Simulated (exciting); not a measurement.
# Electron–core-hole interaction in the O K spectrum of Li3BrO, part 2 of 2

Aim: the O K absorption edge of Li3BrO with the electron–hole interaction treated explicitly, and what each term of the kernel does.

exciting sodium; X-ray absorption, core-level Bethe-Salpeter equation, exchange and statically screened direct term, Tamm-Dancoff, all-electron LAPW+lo LDA.

So far. Step 6 (Exchange alone): Maxima (height): 4.0 eV (0.65), 7.1 eV (0.37), 10.5 eV (0.44), 13.7 eV (0.50) and 17.4 eV (0.29); 1 lower ones aren't listed. Against the independent-particle run the r.m.s. difference is 3 %. Step 7 (Direct term alone): Maxima (height): -0.2 eV (1.02), 1.7 eV (1.01), 8.8 eV (0.44) and 16.4 eV (0.15). Against the singlet run the r.m.s. difference is 4 %. The highest maximum lies at -0.2 eV (1.02), against 1.7 eV (1.00).

## 9. Ground state with other settings

Level of this step: all-electron LAPW+lo DFT, LDA, ZORA valence, Dirac core, self-consistent field (exciting).

In this try the input is made faulty on purpose, to show what that does.

Input file input.xml:

```
<input>
  <title>Li3BrO</title>
  <structure speciespath="." autormt="false" epslat="1.0e-5">
    <crystal>
      <basevect>7.6647291601 0.0000000000 0.0000000000</basevect>
      <basevect>0.0000000000 7.6647291601 0.0000000000</basevect>
      <basevect>0.0000000000 0.0000000000 7.6647291601</basevect>
    </crystal>
    <species speciesfile="Br.xml" rmt="2.300">
      <atom coord="0.5000000000 0.5000000000 0.5000000000"/>
    </species>
    <species speciesfile="O.xml" rmt="1.813">
      <atom coord="0.0000000000 0.0000000000 0.0000000000"/>
    </species>
    <species speciesfile="Li.xml" rmt="1.904">
      <atom coord="0.0000000000 0.0000000000 0.5000000000"/>
      <atom coord="0.0000000000 0.5000000000 0.0000000000"/>
      <atom coord="0.5000000000 0.0000000000 0.0000000000"/>
    </species>
  </structure>
  <groundstate do="fromscratch" xctype="LDA_PW" ngridk="4 4 4" rgkmax="4.5" gmaxvr="14" nempty="8" swidth="0.001" maxscl="100" epsengy="1e-5"/>
</input>
```

Input file SPECIES.xml, added lines:

```
<lo l="L">  <!-- L = 0, 1, 2 -->
  <wf matchingOrder="0" trialEnergy="0.1500" searchE="false"/>
  <wf matchingOrder="1" trialEnergy="0.1500" searchE="false"/>
  <wf matchingOrder="0" trialEnergy="0.9000" searchE="false"/>
</lo>
```

Launch:

```console
OMP_NUM_THREADS=1 mpirun -n 4 exciting
```

Numbers of over 12 decimals in the logs are rounded to 6 here.

What it wrote:

```text
EXCITING SODIUM started
********************************************************************************
* Ground-state run starting from atomic densities                              *
********************************************************************************
+ Starting initialization                                                      +
[... lattice and species ...]
 Spin treatment                             :    spin-unpolarised
 Number of Bravais lattice symmetries       :      48
[...]
+ Self-consistent loop stopped                                                 +
 STATE.OUT is written
********************************************************************************
* Groundstate module stopped                                                   *
********************************************************************************
 Total time spent (seconds)                 :        32.91
- CAUTION! Warnings have been written in file WARNING.OUT !                    -
| EXCITING SODIUM stopped                                                      =
[key lines of the parts left out:]
Total energy                               :     -2700.60001619
Fermi energy                               :         0.10675076
```

It took 34 s on 4 MPI ranks of Intel Xeon at 2.70GHz, shared host.

Against the second ground state the total energy moves by 393 meV an atom and the gap by 0.07 eV.

## 10. Another input

In this try the input is made faulty on purpose, to show what that does.

input.xml: that of step 9 with these lines changed.

```diff
@@ -20,3 +20,20 @@
   </structure>
-  <groundstate do="fromscratch" xctype="LDA_PW" ngridk="4 4 4" rgkmax="4.5" gmaxvr="14" nempty="8" swidth="0.001" maxscl="100" epsengy="1e-5"/>
+  <groundstate do="skip" xctype="LDA_PW" ngridk="4 4 4" rgkmax="4.5" gmaxvr="14" nempty="8" swidth="0.001" maxscl="100" epsengy="1e-5"/>
+  <xs xstype="BSE" ngridk="4 4 4" ngridq="4 4 4" vkloff="0.097 0.273 0.493" rgkmax="4.5" nempty="29" gqmax="3" lmaxapwwf="5" lmaxemat="2" broad="0.01654" tevout="true">
+    <energywindow intv="18.058 19.675" points="439"/>
+    <screening screentype="full" nempty="50"/>
+    <BSE xas="true" xasspecies="2" xasatom="1" xasedge="K" bsetype="singlet" nstlxas="1 25"/>
+    <qpointset>
+      <qpoint>0 0 0</qpoint>
+    </qpointset>
+    <plan>
+      <doonly task="xsgeneigvec"/>
+      <doonly task="writepmatxs"/>
+      <doonly task="scrgeneigvec"/>
+      <doonly task="scrwritepmat"/>
+      <doonly task="screen"/>
+      <doonly task="scrcoulint"/>
+      <doonly task="exccoulint"/>
+    </plan>
+  </xs>
 </input>
```

Input file input.xml for the last start (plan only):

```
  <plan>
    <doonly task="bse"/>
  </plan>
```

Launch:

```console
OMP_NUM_THREADS=1 mpirun -n 4 exciting
OMP_NUM_THREADS=4 exciting
```

What it wrote:

```text
| EXCITING SODIUM started for task xsgeneigvec ( 301)                          =
One-shot GS runs for BSE calculations
One-shot GS runs for k+qmt/2 grids
Info(xsgeneigvec): Generating eigenvectors for Q-point      1
Info(xsgeneigvec): Generation of eigenvectors finished
| EXCITING SODIUM started for task writepmatxs ( 320)                          =
Info(writepmatxs): Momentum matrix elements finished
| EXCITING SODIUM started for task scrgeneigvec ( 401)                         =
One-shot GS runs for BSE calculations
One-shot GS runs for k+qmt/2 grids
[...]
Info(setup_bse_block): Setting up RR part of hamiltonian
Info(setup_bse_block): Singlet spin state
Info(bse): Diagonalizing RR Hamiltonian (TDA)
Info(bse): Invoking Lapack routine ZHEEVR
      3200 eigen solutions found in the interval:
         i1=       1 i2=    3200
Info(bse): Writing excition energies and oscillator strengths to text file.
Info(makespectrum_dist): Making spectrum using formula for coupling with time reversed AR basis.
Info(makespectrum_dist): Using formalism for vanishing momentum transfer.
Info(writederived): Writing quantities derived from the macroscopic dielectric function.
Info(bselauncher): Spectrum finished for iqmt=  1
Info(bselauncher): All done for BSE type singlet
```

Run time: 14 min. Hardware: 4 MPI ranks.

The input has a fault: the basis cutoff rgkmax is far too low. The spectrum differs from the singlet run by 28 % r.m.s. Moving the earlier curve by +0.5 eV leaves 3 %. The highest maximum lies at 2.3 eV (1.00), against 1.7 eV (1.00). The first bright state moves from -0.30 to 0.15 eV. The lowest bare transition of this run lies at 0.83 eV, against 0.38. A small basis shifts bands and core levels against each other.

```
E (eV)  first run  this run
  -4.0       0.03      0.02
  -3.0       0.04      0.03
  -2.0       0.08      0.06
  -1.0       0.25      0.14
   0.0       0.95      0.69
   1.0       0.62      0.65
   2.0       0.95      0.92
   3.0       0.46      0.68
   4.0       0.29      0.35
   5.0       0.22      0.24
   6.0       0.30      0.24
   7.0       0.32      0.32
   8.0       0.34      0.32
   9.0       0.44      0.40
  10.0       0.31      0.38
  11.0       0.28      0.31
  12.0       0.25      0.26
  13.0       0.18      0.23
  14.0       0.13      0.15
  15.0       0.11      0.14
  16.0       0.14      0.11
  17.0       0.12      0.16
  18.0       0.11      0.11
```

## 11. From independent particles to the full kernel

```
      level  curve passes 0.15 (eV)  highest maximum (eV)  its height
         IP                     0.8                   4.0        0.67
        RPA                     0.8                   4.0        0.65
direct only                    -1.4                  -0.2        1.02
    singlet                    -1.3                   1.7        1.00
```

```
E (eV)    IP   RPA  direct only  singlet
  -4.0  0.01  0.01         0.03     0.03
  -3.0  0.01  0.01         0.04     0.04
  -2.0  0.02  0.02         0.09     0.08
  -1.0  0.03  0.03         0.28     0.25
   0.0  0.06  0.06         0.99     0.95
   1.0  0.21  0.20         0.65     0.62
   2.0  0.21  0.20         0.93     0.95
   3.0  0.33  0.31         0.44     0.46
   4.0  0.67  0.64         0.28     0.29
   5.0  0.54  0.54         0.21     0.22
   6.0  0.31  0.31         0.30     0.30
   7.0  0.36  0.36         0.32     0.32
   8.0  0.33  0.33         0.33     0.34
   9.0  0.28  0.28         0.43     0.44
  10.0  0.42  0.41         0.30     0.31
  11.0  0.41  0.41         0.27     0.28
  12.0  0.42  0.43         0.24     0.25
  13.0  0.45  0.46         0.17     0.18
  14.0  0.43  0.45         0.13     0.13
  15.0  0.28  0.29         0.11     0.11
  16.0  0.23  0.24         0.14     0.14
  17.0  0.26  0.27         0.12     0.12
  18.0  0.24  0.25         0.11     0.11
```

## 12. Summary of results

| Item | Value |
| --- | --- |
| absorber and edge | O K, atom 2 |
| surroundings | 6 Li at 2.03 Å (octahedral, site symmetry m-3m) |
| first bright state | -0.30 eV from the Kohn–Sham onset, on this mesh |
| highest maximum | 1.7 eV |
| cost of the BSE run | 17 min on 4 MPI ranks of Intel Xeon at 2.70GHz, shared host; the last task ran on as many threads |

**Reading.** Is a core exciton bound? Undecided on this mesh: the first bright state (over 5 % of the brightest) lies at -0.30 eV from the Kohn–Sham onset and at -0.69 eV from the lowest bare transition of its own mesh; weaker or dark states reach down to -0.72 eV. Changing the half width (eV) from 0.45 to 1.35 alters the spectrum by 29 % r.m.s. Exchange alone changes the independent-particle spectrum by 3 % r.m.s. Leaving exchange out of the full kernel changes the spectrum by 4 % r.m.s. A mesh of 64 points doesn't converge binding energies, and fine structure above the first lines is partly noise of the mesh. The kernel cutoff is low for a compact core orbital, so the effect of exchange is a lower bound. The zero comes from the unshifted 4×4×4 ground-state mesh; it is exact only where the band minimum lies on that mesh. The Kohn–Sham onset, 503 eV, is no photon energy: the scale needs a rigid shift. Bands and screening come from semilocal DFT, whose small gap overscreens. Vibrations and energy-dependent lifetimes are left out. The structure is a published determination, not relaxed.

[Banner, clock and machine lines of the logs are left out without a mark of their own.]

[Logs are printed without paths, hosts, clocks, repeated set-up lines and the standing remarks that a program may print on its own settings, such as how far it seeks lower states.]

[Hosts, paths, dates, database ids (printed as entryN), source tags and the programs' standing remarks are cut or masked in the printed files.]
